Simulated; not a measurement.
## Br_i (12-fold void) in K2PtBr4 (P4/mmm): charge-transition levels and formation energies

Aim: at which Fermi levels does Br_i (12-fold void) in K2PtBr4 (P4/mmm) change its charge? The model is a cell of 28 host atoms with 1 Br put in.

Main program and level: unnamed code; place-levels on PBEsol runs: charge-transition levels and formation energies with image-charge correction and potential alignment at the atomic sites.

## Step 1: The structure

The cell holds 29 atoms: 8 K, 4 Pt and 17 Br. Its edges and angles: a = 10.340 Å, b = 10.340 Å, c = 8.671 Å, α = 90.0°, β = 90.0°, γ = 90.0°. It derives from K2PtBr4 (space group P4/mmm). Nearest the centre at fractional (0.500, 0.000, 0.250): Br29 at 0.00 Å, Br12 at 3.49 Å, Br23 at 3.49 Å, Br9 at 3.49 Å, Br26 at 3.49 Å, Br28 at 3.49 Å, Br14 at 3.49 Å, Br8 at 3.49 Å.

Coordinates:

```xyz
29
Lattice="7.3117 7.3117 0.0000 -7.3117 7.3117 0.0000 0.0000 0.0000 8.6707" Properties=species:S:1:pos:R:3 pbc="T T T"
K     0.0000    3.6558    2.1677
K     0.0000   10.9675    2.1677
K    -3.6558    7.3117    2.1677
K     3.6558    7.3117    2.1677
Pt    0.0000    0.0000    0.0000
Pt    0.0000    7.3117    0.0000
Br   -1.7199    5.5918    0.0000
Br    5.5918    5.5918    0.0000
Br    1.7199    1.7199    0.0000
Br    1.7199    9.0316    0.0000
Br   -1.7199    1.7199    0.0000
Br   -1.7199    9.0316    0.0000
Br   -5.5918    5.5918    0.0000
Br    1.7199    5.5918    0.0000
K     0.0000    3.6558    6.5030
K     0.0000   10.9675    6.5030
K    -3.6558    7.3117    6.5030
K     3.6558    7.3117    6.5030
Pt    0.0000    0.0000    4.3354
Pt    0.0000    7.3117    4.3354
Br   -1.7199    5.5918    4.3354
Br    5.5918    5.5918    4.3354
Br    1.7199    1.7199    4.3354
Br    1.7199    9.0316    4.3354
Br   -1.7199    1.7199    4.3354
Br   -1.7199    9.0316    4.3354
Br   -5.5918    5.5918    4.3354
Br    1.7199    5.5918    4.3354
Br    3.6558    3.6558    2.1677
```

Known beforehand: the electronic dielectric constant, (3.38, 3.38, 2.68), and the static one, (6.48, 6.48, 4.79), computed on the host (DFPT, PBEsol).

The cell's shortest repeat is 8.7 Å.

## Step 2: The runs of each charge state

A transition level is the Fermi level at which two charge states cost the same, so each charge needs its own total energy, at its own relaxed structure.

Each atom starts 0.03 Å or so off its site in a random direction: a symmetric start keeps its symmetry, and would miss off-centre moves and Jahn–Teller distortions. Forces are taken at one point at (¼, ¼, ¼). The cell holds 1 electron more than the neutral one, with a uniform background that keeps it neutral on the whole.

One state's input; the others differ in charge, spin, start and seed, and in occupations where the table says so.

Input file qm1.relax/input.yaml:

```yaml
crystal:
  lattice:
    - [7.3116973, 7.3116973, 0.0]
    - [-7.3116973, 7.3116973, 0.0]
    - [0.0, 0.0, 4.33536309]
  atoms:
    - { symbol: K, position: [0.25, 0.25, 0.5] }
    - { symbol: K, position: [0.75, 0.75, 0.5] }
    - { symbol: K, position: [0.25, 0.75, 0.5] }
    - { symbol: K, position: [0.75, 0.25, 0.5] }
    - { symbol: Pt, position: [0.0, 0.0, 0.0] }
    - { symbol: Pt, position: [0.5, 0.5, 0.0] }
    - { symbol: Br, position: [0.26476828, 0.5, 0.0] }
    - { symbol: Br, position: [0.76476828, 0.0, 0.0] }
    - { symbol: Br, position: [0.23523172, 0.0, 0.0] }
    - { symbol: Br, position: [0.73523172, 0.5, 0.0] }
    - { symbol: Br, position: [0.0, 0.23523172, 0.0] }
    - { symbol: Br, position: [0.5, 0.73523172, 0.0] }
    - { symbol: Br, position: [0.0, 0.76476828, 0.0] }
    - { symbol: Br, position: [0.5, 0.26476828, 0.0] }
  supercell: [1, 1, 2]
  defects: [{ interstitial: { symbol: Br, position: [0.5, 0.0, 0.25] } }]
total_charge: -1
basis:
  ecutwfc: 420
  xc_grid: 2
hamiltonian:
  xc: pbesol
kpoints:
  mp_grid: { grid: [1, 1, 1], shift: [0.25, 0.25, 0.25] }
scf:
  occupations: { method: fixed }
  max_iter: 60
output:
  forces: true
  charged_corrections: { epsilon: [3.38, 3.38, 2.68], static_epsilon: [6.48, 6.48, 4.79] }
relax:
  f_tol: 0.01
  max_steps: 80
  random_displacement: { amplitude: 0.03, seed: 8078 }
checkpoint:
  write: "../qm1.relax.run"
  compress: false
  write_wavefunctions: true
  write_every: 100000
```

Started as:

```console
$ dft run input.yaml --threads 2 --pin off --max-ram 3768MiB --backend cpu --events-out ev --progress --plain --runs-dir out
```

The relaxed structure is kept and the sampling changed to a 2×2×2 shifted mesh.

The run of this state that the levels use, under PBEsol:

Input file qm1.point/input.yaml:

```yaml
crystal:
  checkpoint: "../qm1.relax.run"
  host: checkpoint
total_charge: -1
basis:
  ecutwfc: 420
  xc_grid: 2
hamiltonian:
  xc: pbesol
kpoints:
  mp_grid: { grid: [2, 2, 2], shift: [0.5, 0.5, 0.5] }
scf:
  occupations: { method: fermi_dirac, width: 0.01 }
  max_iter: 60
output:
  forces: true
  eigenvalues: true
  charged_corrections:
    epsilon: [3.38, 3.38, 2.68]
    static_epsilon: [6.48, 6.48, 4.79]
    defect_position: [0.5, 0.0, 0.25]
  eigenstates: { localisation: true }
  populations: true
  band_densities: [{ bands: [v1, v1] }, { bands: [c1, c1] }]
  write_density: true
  write_potential: true
  volumetric_format: npy
checkpoint:
  read: "../qm1.relax.run"
  write: "../qm1.point.run"
  compress: false
  write_wavefunctions: false
  write_every: 100000
```

Relaxations under PBEsol at one point at (¼, ¼, ¼); times on 2 threads of Arm Neoverse V1, shared host:

```tsv
charge	moment (μB)	occupations	outcome	steps	largest displacement against the far atoms (Å)	time
−1	0	fixed	converged	6	0.34	67 s
0	1	fixed	not converged	1	-	2.5 min
0	1	fermi-dirac	converged	9	0.26	7.6 min
+1	0	fixed	not converged	-	-	45 s
+1	0	fermi-dirac	converged	6	0.22	2.2 min
```

Single points under PBEsol at a 2×2×2 shifted mesh; times on 2 threads of Arm Neoverse V1, shared host:

```tsv
charge	moment (μB)	occupations	outcome	time
−1	0	fermi-dirac	converged	82 s
0	1	fermi-dirac	converged	4.5 min
+1	0	fermi-dirac	converged	1.8 min
```

Distances (Å) from Br29 to the nearest atoms after relaxation with PBEsol:

```tsv
charge	moment (μB)	1.	2.	3.	4.	5.	6.
−1	0	K 3.31	K 3.32	K 3.35	K 3.35	Br 3.56	Br 3.56
0	1	K 3.39	K 3.39	K 3.44	K 3.44	Br 3.55	Br 3.55
+1	0	K 3.47	K 3.48	K 3.48	K 3.48	Br 3.53	Br 3.53
```

## Step 3: Placing the levels, PBEsol

A charged cell interacts with its images and the background, and its potential has another zero than the host's. place-levels removes the first by a point-charge model, screened by the static dielectric constant since the ions have relaxed around the charge, and the second by comparing potentials at atoms far from the defect.

The host is a run of the defect-free crystal in the same cutoffs, grids and k-points, so that basis and sampling errors cancel in part in the differences. The host is run in a cell of 14 atoms on a matching mesh. Its band edges are searched through the zone by a band path, so the gap is smaller than, or equal to, that on the mesh. Chemical potentials are energies per atom of Br (solid Br2 (Cmce)), run with the same functional and cutoff.

Input file levels.point.yaml:

```yaml
host:
  run: host.point.run
states: [qm1.point.run, q0_M1.point.run, qp1.point.run]
geometry_from:
  qm1.point.run: qm1.relax.run
  q0_M1.point.run: q0_M1.relax_smeared.run
  qp1.point.run: qp1.relax_smeared.run
  host.point.run: host.relax.run
chemical_potentials:
  Br:
    energy: -2736.47272
    dataset: "<sha256 of the dataset>"
```

Started as:

```console
$ dft place-levels levels.point.yaml -- --threads 2 --pin off --max-ram 3768MiB
```

Numbers of over 12 decimals in the logs are rounded to 6 here.

The program printed:

```text
[... repeated set-up lines and file paths are left out, and long positions are rounded to six places ...]
(+1/0) 0.000 eV above the valence edge (-0.343 eV without the band-filling correction), 1.435 eV under the conduction edge
(0/-1) 0.272 eV above the valence edge, 1.163 eV under the conduction edge
formation energy of charge +1: +0.428 eV with the Fermi level at the valence edge
formation energy of charge 0: +0.428 eV with the Fermi level at the valence edge
formation energy of charge -1: +0.699 eV with the Fermi level at the valence edge
  edges by pbesol, gap 1.435 eV; the host is sampled to repeats of 26.99 Å
  the defect's cells are sampled to repeats of 26.99 Å, like sampling
  charge +1: -108217.1423 eV with its correction of +0.379 eV, at epsilon [6.48, 6.48, 4.79], aligned at sites: +0.0213 eV, mean over 16 atomic sites at or beyond 4.34 Å from the defect at [0.5000, 0.0000, 0.2500], with -0.000000 for the charge's moments and [...]
  states[2] (qp1.point.run): levels filled in part (TS 0.013 eV): its energy is of no whole electron's
  charge 0: +0.000 eV for its dipole among its images, +0.000 omitted
  states[1] (q0_M1.point.run): levels filled in part (TS 0.007 eV): its energy is of no whole electron's
  charge -1: -108210.5708 eV with its correction of +0.019 eV, at epsilon [6.48, 6.48, 4.79], aligned at sites: +0.3381 eV, mean over 16 atomic sites at or beyond 4.34 Å from the defect at [0.5000, 0.0000, 0.2500], with -0.000000 for the charge's moments and [...]
  of states[2] (qp1.point.run): how wide its charge is, is not read beside other atoms or cores, and a band state would take no correction. [...]
  of states[1] (q0_M1.point.run): its alignment with the host at atomic sites is doubtful: the cell is too small to show whether the defect's potential has decayed: take a larger one
  of states[0] (qm1.point.run): how wide its charge is, is not read beside other atoms or cores, and a band state would take no correction. [...]
```

The job ended after 0.19 s (2 threads of Arm Neoverse V1, shared host).

Levels between the charges placed, in eV above the valence top:

```tsv
	gap (eV)	(+1/0)	(0/−1)
PBEsol	1.43	0.00	0.27
```

Corrections by state:

```tsv
charge	moment (μB)	image terms and alignment (eV)	band filling (eV)	ε used	over the lowest of its charge, as the program ranks them, band filling apart (eV)
+1	0.0	0.379	-0.343	principal values (4.79, 6.48, 6.48)	0.000
0	1.0	0.000	-	-	0.000
−1	0.0	0.019	-	principal values (4.79, 6.48, 6.48)	0.000
```

From the program's caveats on the states, each cut to its opening words:

- charge +1, −1: how wide its charge is, is not read beside other atoms or cores, and a band state would take no correction
- charge +1: a band-filling correction moves a carrier to the host's band edge, which changes its energy by -0.343 eV
- charge +1, 0 (1 μB), −1: its alignment with the host at atomic sites is doubtful: the cell is too small to show whether the defect's potential has decayed: take a larger one

Chemical potentials of the elements' reference phases, run alike. Formation energies (elemental references), with the Fermi level at the valence top and at the conduction bottom (gap 1.43 eV):

```tsv
charge	at valence top (eV)	at conduction bottom (eV)	correction included (eV)
+1	0.43	1.86	0.04
0	0.43	0.43	0.00
−1	0.70	-0.74	0.02
```

Fermi level (eV), lowest formation energy (eV) and a bar from the least value:
```
     0.00       0.43 ##############################
     0.13       0.43 ##############################
     0.26       0.43 ##############################
     0.39       0.31 ###########################
     0.52       0.18 ########################
     0.65       0.05 ####################
     0.78      -0.08 #################
     0.91      -0.21 #############
     1.04      -0.34 ##########
     1.17      -0.47 #######
     1.30      -0.60 ###
     1.43      -0.74
```

Transition levels lie at 0.00 eV (+1/0) and 0.27 eV (0/−1) above the valence top. The formation energy turns negative for some Fermi levels (elemental references), which would push the Fermi level away from there.

## Step 4: A changed set-up

In this try the input is made faulty on purpose, to show what that does.

Another version of the file is tried.

levels.try0.yaml is levels.point.yaml with these lines changed:

```diff
-  run: host.point.run
+  run: qm1.point.run
```

Started as:

```console
$ dft place-levels levels.try0.yaml -- --threads 2 --pin off --max-ram 3768MiB
```

The program printed:

```text
Error: geometry_from (host.point.run): no state or end of a change is of that run, nor, for geometry_from, the host
```

The job ended after 0.01 s (2 threads of Arm Neoverse V1, shared host).

The change: a defect cell named as host.

The command refused this file.

## Step 5: A changed set-up

The levels are placed again with one choice changed, to see how much they rest on it.

levels.try1.yaml is levels.point.yaml with these lines changed:

```diff
+epsilon: [3.38, 3.38, 2.68]
+static_epsilon: [3.38, 3.38, 2.68]
```

Started as:

```console
$ dft place-levels levels.try1.yaml -- --threads 2 --pin off --max-ram 3768MiB
```

The program printed:

```text
[...]
(0/-1) 0.476 eV above the valence edge, 0.959 eV under the conduction edge
formation energy of charge +1: +0.428 eV with the Fermi level at the valence edge
formation energy of charge 0: +0.428 eV with the Fermi level at the valence edge
formation energy of charge -1: +0.903 eV with the Fermi level at the valence edge
  edges by pbesol, gap 1.435 eV; the host is sampled to repeats of 26.99 Å
[... the lines on each state left out ...]
```

The job ended after 0.18 s (2 threads of Arm Neoverse V1, shared host).

The change: the electronic dielectric constant for relaxed ions.

Levels in eV above the valence top; the changed ones are not the defect's:

```tsv
	gap (eV)	(+1/0)	(0/−1)
changed	1.43	0.00	0.48
as set up	1.43	0.00	0.27
```

The largest shift is 0.20 eV, band-filling terms included.

## Step 6: Results

| Quantity | Value |
| --- | --- |
| gap of the host | 1.43 eV (PBEsol) |
| level (plus 1/0) | 0.00 eV above the valence top (-0.34 eV above the valence top without the band-filling term) |
| level (0/minus 1) | 0.27 eV above the valence top |
| lowest of the charges placed, just above the valence top (0.02 eV) | 0 |
| lowest of the charges placed, just below the conduction bottom (0.02 eV) | −1 |
| lowest formation energy at mid-gap of the charges run, elemental references | -0.02 eV |

In words: Of the charges placed (−1, 0 and +1), the lowest changes at 0.27 eV (0/−1) above the valence top, in a gap of 1.43 eV. Charges below −1 were not placed, so these runs say nothing of levels that involve them. States placed: +1 at 0 μB; 0 at 1 μB; −1 at 0 μB. Other spin states or structures, where not listed, weren't placed. The program finds carriers beyond a band edge of the host and adds a band-filling term at charge +1 (-0.34 eV); steps to such a charge show no bound level, and a defect level inside a band would be read the same way. The program doubts the alignment of potentials for at least one state, a sign that the cell is small. Keep in mind: the images are only 8.7 Å apart; PBEsol makes the gap too small and tends to spread out bound carriers; spin–orbit coupling, which can matter with heavy atoms, is left out.

[Logs are printed without paths, hosts, clocks, repeated set-up lines and the standing remarks that a program may print on its own settings, such as how far it seeks lower states.]

[Hosts, paths, dates, database ids (printed as entryN), source tags and the programs' standing remarks are cut or masked in the printed files.]

[Where a table of states has a column of steps, it counts the stored structures, which are thinned; the runs took as many ionic steps or more.]

[A defect's name tells the site on which it was built; relaxed atoms can leave that site.]

[For some hosts the program warned that the k-mesh of the response run may be too coarse for force constants and the static dielectric constant; such warnings are not shown here.]
